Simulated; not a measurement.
## Si (I4_1/amd, 2 atoms in the cell): vibrational entropy S against temperature, fitted and tested on a withheld row

This is not the structure that Si takes at ambient pressure and room temperature (diamond type); it is a model or a phase of other conditions.

System: Si (I4_1/amd, 2 atoms in the cell), 2 Si in the cell. Cell as run: a = 3.611, b = 3.611, c = 3.611 Å, angles 97.6, 97.6, 137.5°, 2 atoms. From the study “Si (I4_1/amd, 2 atoms in the cell): from the cell to its phonons”.

Method: DFT LDA, scalar-relativistic, plane waves, PAW. Settings shared by all rows: cutoff 420 eV, 16×16×16 k-mesh, 4×4×4 q-mesh, Methfessel-Paxton occupations, smearing width 0.15 eV. These are harmonic frequencies at zero temperature: anharmonic shifts, linewidths and thermal expansion are left out.

Harmonic thermodynamic functions per atom, from the density of states. Interpolated from a 4×4×4 q mesh.

Results; the value marked ? is withheld:

```
temperature (K)  vibrational entropy S (J/mol-atom/K)
              0                                  0.00
             50                                  1.28
            100                                  6.32
            200                                 17.32
            300                                 25.88
            400                                     ?
            500                                 37.75
            600                                 42.14
            700                                 45.90
            800                                 49.17
            900                                 52.06
           1000                                 54.66
```

Q: Choose a law, fit it, and give the withheld vibrational entropy S (temperature = 400 K).

**Law.** At high temperature the harmonic entropy is S = 3R [ln(T/θ₀) + 1] + b/T², with kθ₀ the geometric mean of ħω, so S − 3R ln T is a straight line in 1/T² (3R = 24.943 J/(mol K), T in K). Only rows from 300 K up are used. In symbols, S − 3R ln T = c0 + c1 (10⁴/T²), with vibrational entropy S in J/mol-atom/K.

**Fit.** Least squares on 7 rows: the means are 0.0338953 for 10⁴/T² and -117.344 for S − 3R ln T; the sums about the means are Sxx = 0.00758787 and Sxy = 0.0937353. So c1 = Sxy/Sxx = 12.3533 and c0 = -117.344 − c1 × 0.0338953 = -117.763.

```
temperature (K)    10⁴/T²  S − 3R ln T  computed     fit  computed − fit
            300   0.11111    -116.3917     25.88  25.881          -0.001
            500      0.04    -117.2635     37.75  37.745           0.005
            600  0.027778    -117.4212     42.14  42.141          -0.001
            700  0.020408    -117.5062     45.90  45.895           0.005
            800  0.015625    -117.5669     49.17  49.167           0.003
            900  0.012346    -117.6149     52.06  52.064          -0.004
           1000      0.01    -117.6429     54.66  54.663          -0.003
```

The intercept is 3R (1 − ln θ₀), so θ₀ = exp(1 − c0/3R) = 305 K, or 212 cm⁻¹.

**Prediction.** At temperature = 400 K, 10⁴/T² = 0.0625, the fit gives S − 3R ln T = -116.9909, so the law predicts 32.457 J/mol-atom/K. The computed value is 32.47 J/mol-atom/K, 0.013 above the prediction (under 0.1 % of it). The row lies between fitted rows, so this is an interpolation.

Cost of the run (DFPT phonons, LDA, Si, 2 atoms, k-mesh 16×16×16, cutoff 420 eV, q-mesh 4×4×4): 4.6 min of wall time on 4 threads of Arm Neoverse V1, shared host.

[Logs are printed without paths, hosts, clocks, repeated set-up lines and the standing remarks that a program may print on its own settings, such as how far it seeks lower states.]

[Hosts, paths, dates, database ids (printed as entryN), source tags and the programs' standing remarks are cut or masked in the printed files.]
